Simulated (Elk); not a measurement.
**MnB: spin-resolved bands and density of states**

Wanted: the exchange-split electronic structure of MnB.

Method: PBE; all-electron APW+lo, Dirac cores, scalar-relativistic bands, in Elk 11.2.3 (patched build).

## (1) Starting point

It takes space group Pnma (No. 62, orthorhombic). Conventional cell: a = 5.563 Å, b = 2.977 Å, c = 4.147 Å, α = 90.00°, β = 90.00°, γ = 90.00°. Mn has 7 B at 2.19 to 2.25 Å nearest. Nearest to B lie 2 B at 1.80 Å and 7 Mn at 2.19 to 2.25 Å. Farther neighbours are not listed.

## (2) The magnetic state

Bands and densities of states are read from a converged potential, so the magnetic state comes first.

This is the lowest of the starts that converged (ferro ++++).

The last three numbers of an atom's line are a seed field in its sphere. It points against the wanted moment and shrinks by the factor reducebf each loop.

Contents of elk.in:

```
tasks
  0

xctype
  20

rgkmax
  7.0

nempty
  8

swidth
  0.001837

reducebf
  0.5

epsengy
  1e-05

maxscl
  100

lmaxi
  3

spinpol
  .true.

sppath
  './'

avec
  10.51289036145 0.00000000000 0.00000000000
  0.00000000000 5.62543121409 0.00000000000
  0.00000000000 0.00000000000 7.83715344227

atoms
  2
  'Mn.in'
  4
  0.1758800000 0.2500000000 0.1208300000   0.000000 0.000000 -0.175000
  0.3241200000 0.7500000000 0.6208300000   0.000000 0.000000 -0.175000
  0.6758800000 0.2500000000 0.3791700000   0.000000 0.000000 -0.175000
  0.8241200000 0.7500000000 0.8791700000   0.000000 0.000000 -0.175000
  'B.in'
  4
  0.0341000000 0.2500000000 0.6128000000   0.000000 0.000000 0.000000
  0.4659000000 0.7500000000 0.1128000000   0.000000 0.000000 0.000000
  0.5341000000 0.2500000000 0.8872000000   0.000000 0.000000 0.000000
  0.9659000000 0.7500000000 0.3872000000   0.000000 0.000000 0.000000

ngridk
  6 10 8
```

Run with:

```sh
OMP_NUM_THREADS=4 elk
```

Numbers of over 12 decimals in the logs are rounded to 6 here.

Output:

```text
Warning(init1): few empty states an atom for a second variation :    8.000000000
 they are its basis, with spin, DFT+U, afieldc (12 by default), in Hartree-Fock and RDMFT; 30 and more for pressures
Warning(gndstate): core states of species 2 leak from the muffin-tin :   0.1652522167E-03

--- INFO.OUT ---
┌─────────────────────────┐
│ Elk code version 11.2.3 │
└─────────────────────────┘

All units are atomic (Hartree, Bohr, etc.)

┌─────────────────────────────────────────────────┐
│ Ground-state run starting from atomic densities │
└─────────────────────────────────────────────────┘

Lattice vectors :
   10.51289036       0.000000000       0.000000000
   0.000000000       5.625431214       0.000000000
   0.000000000       0.000000000       7.837153442

Species : 1 (Mn)
 parameters loaded from : Mn.in
 name : manganese
 nuclear charge    :   -25.00000000
 electronic charge :    25.00000000
 atomic mass :    100145.9370
 muffin-tin radius :    2.400000000
 number of radial points in muffin-tin :    993
 inner part over the whole radius :   0.9953723401E-02
 number on inner part of muffin-tin    :    700
 approximate nuclear radius :   0.7074591925E-04
 number of mesh points to nuclear radius :    330
 atomic positions (lattice), magnetic fields (Cartesian) :
  1 :   0.17588000  0.25000000  0.12083000    0.00000000  0.00000000 -0.17500000
  2 :   0.32412000 -0.25000000 -0.37917000    0.00000000  0.00000000 -0.17500000
  3 :  -0.32412000  0.25000000  0.37917000    0.00000000  0.00000000 -0.17500000
  4 :  -0.17588000 -0.25000000 -0.12083000    0.00000000  0.00000000 -0.17500000

Species : 2 (B)
 parameters loaded from : B.in
 name : boron
 nuclear charge    :   -5.000000000
 electronic charge :    5.000000000
 atomic mass :    19707.24742
 muffin-tin radius :    1.674372732
 number of radial points in muffin-tin :    593
 inner part over the whole radius :   0.9943139500E-02
 number on inner part of muffin-tin    :    404
 approximate nuclear radius :   0.4534157419E-04
 number of mesh points to nuclear radius :    162
 atomic positions (lattice), magnetic fields (Cartesian) :
  1 :   0.03410000  0.25000000 -0.38720000    0.00000000  0.00000000  0.00000000
  2 :   0.46590000 -0.25000000  0.11280000    0.00000000  0.00000000  0.00000000
  3 :  -0.46590000  0.25000000 -0.11280000    0.00000000  0.00000000  0.00000000
  4 :  -0.03410000 -0.25000000  0.38720000    0.00000000  0.00000000  0.00000000

Total number of atoms per unit cell :    8
Total muffin-tin volume :    310.2744845
 ratio of muffin-tin to unit cell volume :   0.6694370721

Spin treatment :
 spin-polarised
 global magnetic field (Cartesian) :    0.000000000       0.000000000       0.000000000
 collinear magnetisation in z-direction

Number of Bravais lattice symmetries :    8
Number of crystal symmetries         :    8
Crystal has inversion symmetry
Real symmetric eigensolver will be used

k-point grid :      6    10     8
k-point offset :    0.000000000       0.000000000       0.000000000
k-point set is reduced with full crystal symmetry group
Total number of k-points :      120

Muffin-tin radius times maximum |G+k| :    7.000000000
 using average radius
Maximum |G+k| for APW functions       :    3.436111745
Maximum (1/2)|G+k|²                   :    5.903431962
Maximum |G| for potential and density :    12.00000000
Constant for pseudocharge density :    7
 order of it for each species :   14  14
 order of it for pair densities of each species (exact exchange by exxq0 0: 14) :   14   5
Radial integration step length :    1

G-vector grid sizes :     42    24    30
Number of G-vectors :    13501

Maximum angular momentum used for
 APW functions            :    8
 outer part of muffin-tin :    6
 inner part of muffin-tin :    3

Number of empty states         :     64
Total number of valence states :    202
Total number of core states    :     48

Third-order local-orbitals added for an l without core states : T
Total number of local-orbitals :    120

Exchange-correlation functional :     20     0     0
 Perdew-Burke-Ernzerhof, Phys. Rev. Lett. 77, 3865 (1996)
 gradient requirement :    1
 generalised gradient approximation (GGA)

Smearing type :    3
 Fermi-Dirac
Smearing width :   0.1837000000E-02
Effective electronic temperature (K) :    580.0787206

Mixing type :    3
 Broyden mixing, J. Phys. A: Math. Gen. 17, L317 (1984)

Kohn-Sham potential initialised from atomic data

┌──────────────────────────────┐
│ Self-consistent loop started │
└──────────────────────────────┘

┌─────────────────┐
│ Loop number : 1 │
└─────────────────┘

Energies :
 Fermi                       :     0.306829
 sum of occupied eigenvalues :     -2739.3999906676
 electron kinetic            :      4774.2973816499
 core electron kinetic       :      4303.2500020929
 Coulomb                     :     -9284.9762294436
 Coulomb potential           :     -7243.4276068414
 nuclear-nuclear             :     -842.01913861181
 electron-nuclear            :     -9672.8108122857
 Hartree                     :      1229.8537214539
 Madelung                    :     -5663.2624260228
 xc potential                :     -269.88571268931
 xc effective B-field        :    -0.334451
 external B-field            :      0.000000
 exchange                    :     -218.87661787800
 correlation                 :     -5.348127
 electron entropic           :    -0.10884607580245E-02
 total energy                :     -4734.9046810783
 (external B-field energy excluded from total)

Density of states at Fermi energy :    92.37716880
 (states/Hartree/unit cell)

Estimated indirect band gap :   0.3971997049E-03
 from k-point 5 to k-point 82
Estimated direct band gap   :   0.9687714141E-03
 at k-point 6

Charges :
 core                        :    48.00000000
 valence                     :    72.00000000
 interstitial                :    8.362966171
 muffin-tins (core leakage)
  species : 1 (Mn)
   atom 1                    :    23.81501653     ( -0.2246771977E-06)
   atom 2                    :    23.81501653     ( -0.2246771977E-06)
   atom 3                    :    23.81501653     ( -0.2246771977E-06)
   atom 4                    :    23.81501653     ( -0.2246771977E-06)
  species : 2 (B)
   atom 1                    :    4.094241925     (  0.1655977891E-03)
   atom 2                    :    4.094241925     (  0.1655977891E-03)
   atom 3                    :    4.094241925     (  0.1655977891E-03)
   atom 4                    :    4.094241925     (  0.1655977891E-03)
 total in muffin-tins        :    111.6370338
 total calculated charge     :    119.9987997
 total charge                :    120.0000000
 error                       :   0.1200255534E-02

Moments :
 interstitial                :   0.2942236915E-02
 muffin-tins
  species : 1 (Mn)
   atom 1                    :    2.057869044
   atom 2                    :    2.057869044
   atom 3                    :    2.057869044
   atom 4                    :    2.057869044
  species : 2 (B)
   atom 1                    :  -0.6582939556E-01
   atom 2                    :  -0.6582939556E-01
   atom 3                    :  -0.6582939556E-01
   atom 4                    :  -0.6582939556E-01
 total in muffin-tins        :    7.968158593
 total moment                :    7.971100830

[... earlier loops left out ...]

┌──────────────────┐
│ Loop number : 20 │
└──────────────────┘

Energies :
 Fermi                       :     0.385327
 sum of occupied eigenvalues :     -2730.4104394989
 electron kinetic            :      4791.3297847162
 core electron kinetic       :      4302.9915201250
 Coulomb                     :     -9299.7894368803
 Coulomb potential           :     -7229.0928719886
 nuclear-nuclear             :     -842.01913861181
 electron-nuclear            :     -9717.0896614010
 Hartree                     :      1259.3193631326
 Madelung                    :     -5685.2430008860
 xc potential                :     -292.32535607830
 xc effective B-field        :    -0.321996
 external B-field            :      0.000000
 exchange                    :     -220.34329114138
 correlation                 :     -5.365532
 electron entropic           :    -0.11140982534268E-02
 total energy                :     -4734.1695891118
 (external B-field energy excluded from total)

Density of states at Fermi energy :    97.99879422
 (states/Hartree/unit cell)

Estimated indirect band gap :   0.3246253387E-03
 from k-point 49 to k-point 109
Estimated direct band gap   :   0.2027966339E-02
 at k-point 54

Charges :
 core                        :    48.00000000
 valence                     :    72.00000000
 interstitial                :    7.771406982
 muffin-tins (core leakage)
  species : 1 (Mn)
   atom 1                    :    24.29133915     ( -0.2246776685E-06)
   atom 2                    :    24.29133915     ( -0.2246776685E-06)
   atom 3                    :    24.29133915     ( -0.2246776685E-06)
   atom 4                    :    24.29133915     ( -0.2246776685E-06)
  species : 2 (B)
   atom 1                    :    3.765809101     (  0.1652522167E-03)
   atom 2                    :    3.765809101     (  0.1652522167E-03)
   atom 3                    :    3.765809101     (  0.1652522167E-03)
   atom 4                    :    3.765809101     (  0.1652522167E-03)
 total in muffin-tins        :    112.2285930
 total calculated charge     :    119.9986236
 total charge                :    120.0000000
 error                       :   0.1376364565E-02

Moments :
 interstitial                :  -0.8165716747E-01
 muffin-tins
  species : 1 (Mn)
   atom 1                    :    2.002303209
   atom 2                    :    2.002303209
   atom 3                    :    2.002303209
   atom 4                    :    2.002303209
  species : 2 (B)
   atom 1                    :  -0.7805322288E-01
   atom 2                    :  -0.7805322288E-01
   atom 3                    :  -0.7805322288E-01
   atom 4                    :  -0.7805322288E-01
 total in muffin-tins        :    7.696999944
 total moment                :    7.615342776

┌──────────────────────────────┐
│ Self-consistent loop stopped │
└──────────────────────────────┘

Warning : core states of species 2 leak from the muffin-tin :   0.1652522167E-03

Wrote STATE.OUT
```

The job ended after 19 min (4 threads of Arm Neoverse V2, shared host; peak memory 0.66 GiB; 77 min of CPU time).

Spin moment in the muffin-tin sphere by atom:

```
atom  spin moment in the muffin-tin sphere (μB)
 Mn1                                       2.00
 Mn2                                       2.00
 Mn3                                       2.00
 Mn4                                       2.00
  B5                                      -0.08
  B6                                      -0.08
  B7                                      -0.08
  B8                                      -0.08
```

Read from the output:

| Item | Value |
| --- | --- |
| density of states at the Fermi level | 3.601 states/eV/cell |
| moment between the spheres | -0.08166 μB |
| magnetization | 7.615 μB |
| final state | ferromagnetic |

## (3) Levels along a path and on the mesh

The potential is kept. Point names follow a standard table for this cell's lattice and can differ from other conventions. The density of states is interpolated from the levels on the mesh (so its value at the Fermi level can differ from the smeared one of the ground-state run), and the bands are solved anew along a path of special points.

Contents of elk.in:

```
tasks
  10
  20
  15
  33
  73

xctype
  20

rgkmax
  7.0

nempty
  8

swidth
  0.001837

reducebf
  0.5

epsengy
  1e-05

maxscl
  100

lmaxi
  3

spinpol
  .true.

sppath
  './'

avec
  10.51289036145 0.00000000000 0.00000000000
  0.00000000000 5.62543121409 0.00000000000
  0.00000000000 0.00000000000 7.83715344227

atoms
  2
  'Mn.in'
  4
  0.1758800000 0.2500000000 0.1208300000   0.000000 0.000000 -0.000175
  0.3241200000 0.7500000000 0.6208300000   0.000000 0.000000 -0.000175
  0.6758800000 0.2500000000 0.3791700000   0.000000 0.000000 -0.000175
  0.8241200000 0.7500000000 0.8791700000   0.000000 0.000000 -0.000175
  'B.in'
  4
  0.0341000000 0.2500000000 0.6128000000   0.000000 0.000000 0.000000
  0.4659000000 0.7500000000 0.1128000000   0.000000 0.000000 0.000000
  0.5341000000 0.2500000000 0.8872000000   0.000000 0.000000 0.000000
  0.9659000000 0.7500000000 0.3872000000   0.000000 0.000000 0.000000

ngridk
  6 10 8

wplot
  300 60 1
  -0.35000 0.25000

plot1d
  7 84
  0.00000000 0.00000000 0.00000000
  0.50000000 0.00000000 0.00000000
  0.50000000 0.50000000 0.00000000
  0.00000000 0.50000000 0.00000000
  0.00000000 0.00000000 0.00000000
  0.00000000 0.00000000 0.50000000
  0.50000000 0.00000000 0.50000000

plot3d
  0 0 0
  1 0 0
  0 1 0
  0 0 1
  28 15 21
```

Run with:

```sh
OMP_NUM_THREADS=4 elk
```

Output:

```text
┌─────────────────────────────────┐
│ Elk code version 11.2.3 started │
└─────────────────────────────────┘

Info(readinput): the functional depends on the density's gradient
 muffin-tin radial points multiplied by    2.00000
 (not where nrmtscf is given)

┌───────────────────┐
│ Current task : 10 │
└───────────────────┘
Info(checkmt): changed muffin-tin radius of species 2 (B) from   1.8000 to   1.6744

Info(writedos):
 Total density of states written to TDOS.OUT

 Partial density of states written to PDOS_Sss_Aaaaa.OUT
 for all species and atoms

 Spin-quantisation axis :    0.000000000       0.000000000       1.000000000

 Eigenvalues of a random matrix symmetrised with the site
 symmetries in the Yₗₘ basis written to ELMIREP.OUT for all
 species and atoms. Degenerate eigenvalues correspond to
 irreducible representations of each site symmetry group

 Interstitial density of states written to IDOS.OUT

 Fermi energy is at zero in plots

 DOS units are states/Hartree/unit cell

┌───────────────────┐
│ Current task : 20 │
└───────────────────┘

Info(bandstr):
 Band structure plot written to BAND.OUT

 Fermi energy is at zero in plot

 Vertex location lines written to BANDLINES.OUT

┌───────────────────┐
│ Current task : 15 │
└───────────────────┘

Warning(init1): few empty states an atom for a second variation :    8.000000000
 they are its basis, with spin, DFT+U, afieldc (12 by default), in Hartree-Fock and RDMFT; 30 and more for pressures

Info(writelsj):
 muffin-tin L, S and J expectation values written to LSJ.OUT

┌───────────────────┐
│ Current task : 33 │
└───────────────────┘

Info(rhoplot): 3D density plot written to RHO3D.OUT

┌───────────────────┐
│ Current task : 73 │
└───────────────────┘

Info(vecplot):
 3D magnetisation density written to MAG3D.OUT

┌──────────────────┐
│ Elk code stopped │
└──────────────────┘
```

Elapsed: 4.1 min, on 4 threads; peak memory 0.82 GiB; 12 min of CPU time.

The electronic bands at the labelled points (eV, zero at the Fermi level; # counts the bands kept):

```
          point  up #21  up #22  up #23  up #24  down #13  down #14  down #15  down #16
              Γ   -0.49    0.16    0.18    0.26     -0.45     -0.19      0.20      0.21
0.45 of the way   -0.28    0.04    0.24    0.74     -0.63     -0.32      0.07      0.12
              X   -0.30   -0.30    1.44    1.44     -0.69     -0.69      0.42      0.42
0.53 of the way    0.06    0.06    0.99    0.99     -1.36     -1.36      1.03      1.03
              S   -0.24   -0.24    1.75    1.75     -1.98     -1.98      1.59      1.59
        halfway   -0.19   -0.19    1.60    1.60     -1.86     -1.86      1.46      1.46
              Y   -0.20   -0.20    1.52    1.52     -1.78     -1.78      1.40      1.40
0.53 of the way   -0.43   -0.23    1.16    1.29     -1.32     -1.23      0.57      0.91
              Γ   -0.49    0.16    0.18    0.26     -0.45     -0.19      0.20      0.21
        halfway   -0.47   -0.31   -0.01    0.88     -0.41     -0.04      0.11      0.39
              Z   -0.33   -0.33    0.13    0.13     -0.21     -0.21      0.41      0.41
        halfway   -0.21   -0.21    0.14    0.14     -0.52     -0.52      0.52      0.52
              U   -0.12   -0.12    0.16    0.16     -0.75     -0.75      0.57      0.57
```

The density of states has structure finer than the step of the table below, so its rows give means over 0.5 eV, whole bins alone (the curve runs from -9.52 to 6.75 eV). Peaks (eV: height): up -3.76: 6.24, -2.88: 5.01, -0.87: 7.04, -0.33: 5.93; down -1.74: 3.90, 1.20: 5.64, 1.58: 6.41, 2.61: 4.01; Mn1 d up -3.76: 0.868, -2.88: 0.894, -0.87: 1.61, -0.33: 1.34; Mn1 d down -1.74: 0.687, 1.58: 1.50, 2.61: 0.831, 4.90: 0.539; B5 p up -4.24: 0.136, -3.76: 0.233, 3.76: 0.111, 5.93: 0.142.

Density of states against energy, zero at the Fermi level; means over each step; values in states/eV/cell:

```
energy (eV)     up   down  Mn1 d up  Mn1 d down  B5 p up  B5 p down
       -9.0  0.111  0.122   0.00412     0.00365  0.00412    0.00464
       -8.5  0.484  0.395    0.0194      0.0125   0.0181     0.0146
       -8.0  0.557  0.460    0.0229      0.0149   0.0215     0.0190
       -7.5  0.968  0.675    0.0411      0.0207   0.0370     0.0277
       -7.0   1.37   1.18    0.0759      0.0404   0.0504     0.0494
       -6.5  0.610  0.966    0.0451      0.0463   0.0180     0.0375
       -6.0   1.16  0.692    0.0698      0.0314   0.0528     0.0298
       -5.5   1.79   1.22     0.142      0.0564   0.0869     0.0678
       -5.0   1.77   1.54     0.169      0.0886   0.0885     0.0910
       -4.5   2.35   1.44     0.265      0.0941    0.117     0.0919
       -4.0   3.39   1.97     0.442       0.148    0.143      0.134
       -3.5   4.54   1.82     0.674       0.148    0.148      0.118
       -3.0   4.14   3.29     0.734       0.338   0.0540      0.175
       -2.5   3.10   3.11     0.632       0.394   0.0253      0.134
       -2.0   1.60   2.28     0.347       0.376   0.0107     0.0373
       -1.5   2.29   2.88     0.503       0.538   0.0168     0.0272
       -1.0   5.57   2.27      1.27       0.461   0.0312     0.0205
       -0.5   5.87   1.53      1.35       0.316   0.0270     0.0127
        0.0   2.61   1.28     0.570       0.269   0.0262     0.0124
        0.5  0.916   2.71     0.182       0.591   0.0163     0.0217
        1.0   2.30   4.19     0.435       0.937   0.0598     0.0281
        1.5   1.44   5.69     0.246        1.32   0.0493     0.0256
        2.0   1.61   3.10     0.245       0.708   0.0707     0.0190
        2.5   1.35   2.52     0.195       0.522   0.0619     0.0473
        3.0  0.382   1.90    0.0518       0.363   0.0186     0.0518
        3.5   1.62   1.97     0.206       0.345   0.0712     0.0677
        4.0   1.65  0.873     0.191       0.147   0.0861     0.0318
        4.5  0.750   1.15    0.0750       0.175   0.0488     0.0437
        5.0  0.801   2.57    0.0822       0.360   0.0481      0.115
        5.5   1.47  0.572     0.126      0.0749    0.108     0.0269
        6.0   1.24   1.35    0.0818       0.153    0.116     0.0825
```

## (4) Outcome

- state: ferromagnetic
- largest moment: 2.00 μB

Right at the Fermi level (the table gives means over its steps) the density of states is 2.2 states/eV a cell for spin up and 1.3 for spin down. Within the window shown, the centres of the Mn1 d states of the two spins lie 1.8 eV apart, a rough measure of the splitting of the spins. The state is the lowest of the starts that converged. These are Kohn–Sham levels without spin–orbit coupling.

[Logs and program files are shortened in this print: banners, set-up blocks, solver, clock and traceback lines can be left out without a mark of their own.]

[Logs are printed without paths, hosts, clocks, repeated set-up lines and the standing remarks that a program may print on its own settings, such as how far it seeks lower states.]

[Hosts, paths, dates, database ids (printed as entryN), source tags and the programs' standing remarks are cut or masked in the printed files.]

[Where a cell is said to come from a database of computed structures, the database is the Materials Project.]
